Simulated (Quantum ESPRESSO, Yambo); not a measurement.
Related calculations, starting from Ga2O3 (R-3c).

It takes space group R-3c (No. 167, trigonal). Conventional cell: a = 4.997 Å, b = 4.997 Å, c = 13.451 Å, α = 90.00°, β = 90.00°, γ = 120.00°. Nearest to Ga lie 6 O at 1.93 to 2.08 Å. O has 4 Ga at 1.93 to 2.08 Å nearest. Farther neighbours and most contacts between anions are not listed.

```cif
data_structure
_symmetry_space_group_name_H-M 'P 1'
_symmetry_Int_Tables_number 1
_cell_length_a 5.3317
_cell_length_b 5.3317
_cell_length_c 5.3317
_cell_angle_alpha 55.894
_cell_angle_beta 55.894
_cell_angle_gamma 55.894
_cell_volume 96.97
loop_
_atom_site_label
_atom_site_type_symbol
_atom_site_fract_x
_atom_site_fract_y
_atom_site_fract_z
_atom_site_occupancy
Ga1 Ga 0.85559 0.85559 0.85559 1
Ga2 Ga 0.64441 0.64441 0.64441 1
Ga3 Ga 0.14441 0.14441 0.14441 1
Ga4 Ga 0.35559 0.35559 0.35559 1
O5 O 0.75000 0.44683 0.05317 1
O6 O 0.44683 0.05317 0.75000 1
O7 O 0.05317 0.75000 0.44683 1
O8 O 0.25000 0.55317 0.94683 1
O9 O 0.94683 0.25000 0.55317 1
O10 O 0.55317 0.94683 0.25000 1
```

The cell and positions are those that the Materials Project relaxed with its own functionals (PBE, PBE+U or r2SCAN), before strain.

Gaps on the mesh. One mesh (4×4×4), Godby-Needs plasmon pole, 126 bands in every cell; hydrostatic strain per length. Fractional positions are the same in all cells, though this structure has free coordinates, so these are clamped-ion slopes. Program: Yambo 5.3.0.

```tsv
run	strain (%)	PBE gap (eV)	G0W0 gap (eV)
-2 %	-2	3.554	5.191
-1 %	-1	3.207	4.760
+0 %	0	2.874	4.341
+2 %	2	2.247	3.536
```

**Question.** Fit the last column against the strain by a parabola and predict the withheld run, +1 % (strain = 1). How good is the prediction?

A parabola y = a + b x + c x² by least squares on 4 rows; the slopes between neighbouring rows, -0.4311, -0.4196 and -0.4022 eV per %, show how far the series bends.

G0W0: 4.341 −0.4138 x +0.0058 x² eV, with an r.m.s. residual of 0.000 eV. It predicts 3.933 eV; the run gave 3.934 eV, a miss of +0.001 eV, 0 % of the range of the series. The prediction is good.

At zero strain the slopes are −327 (PBE) and −414 (G0W0) meV per %. A change of 1 % in length is 3 % in volume, so the volume deformation potential of this gap is -13.79 eV in G0W0.

Limits: not at the basis limit; no spin-orbit coupling.

Measured cost of this study's runs, whether or not they are used above (PBE, Ga2O3, 10 atoms, cutoff 104 Ry), on shared hosts:

| program | run | k-mesh | bands | screening cutoff | frequencies | hardware | runs | wall time |
| --- | --- | --- | --- | --- | --- | --- | --- | --- |
| Quantum ESPRESSO's pw.x | SCF | 6×6×6 | – | – | – | 4 MPI ranks of Arm Neoverse V2 | 5 | 3.4 to 4.1 min each |
| Quantum ESPRESSO's pw.x | states at fixed density | 4×4×4 | 126 | – | – | 4 MPI ranks of Arm Neoverse V2 | 5 | 41 to 48 s each |

Each time is that of one step. Some steps read the files of earlier runs, which need not all be listed here.

[Paths, hosts, dates, memory and timing lines, banners, echoed tables and standing remarks are left out of the program output.]

[Logs are printed without paths, hosts, clocks, repeated set-up lines and the standing remarks that a program may print on its own settings, such as how far it seeks lower states.]

[Runs of the session that timed out or met a known fault of the program may be left out.]

[Hosts, paths, dates, database ids (printed as entryN), source tags and the programs' standing remarks are cut or masked in the printed files.]

[This study's Quantum ESPRESSO runs used version 7.5.]
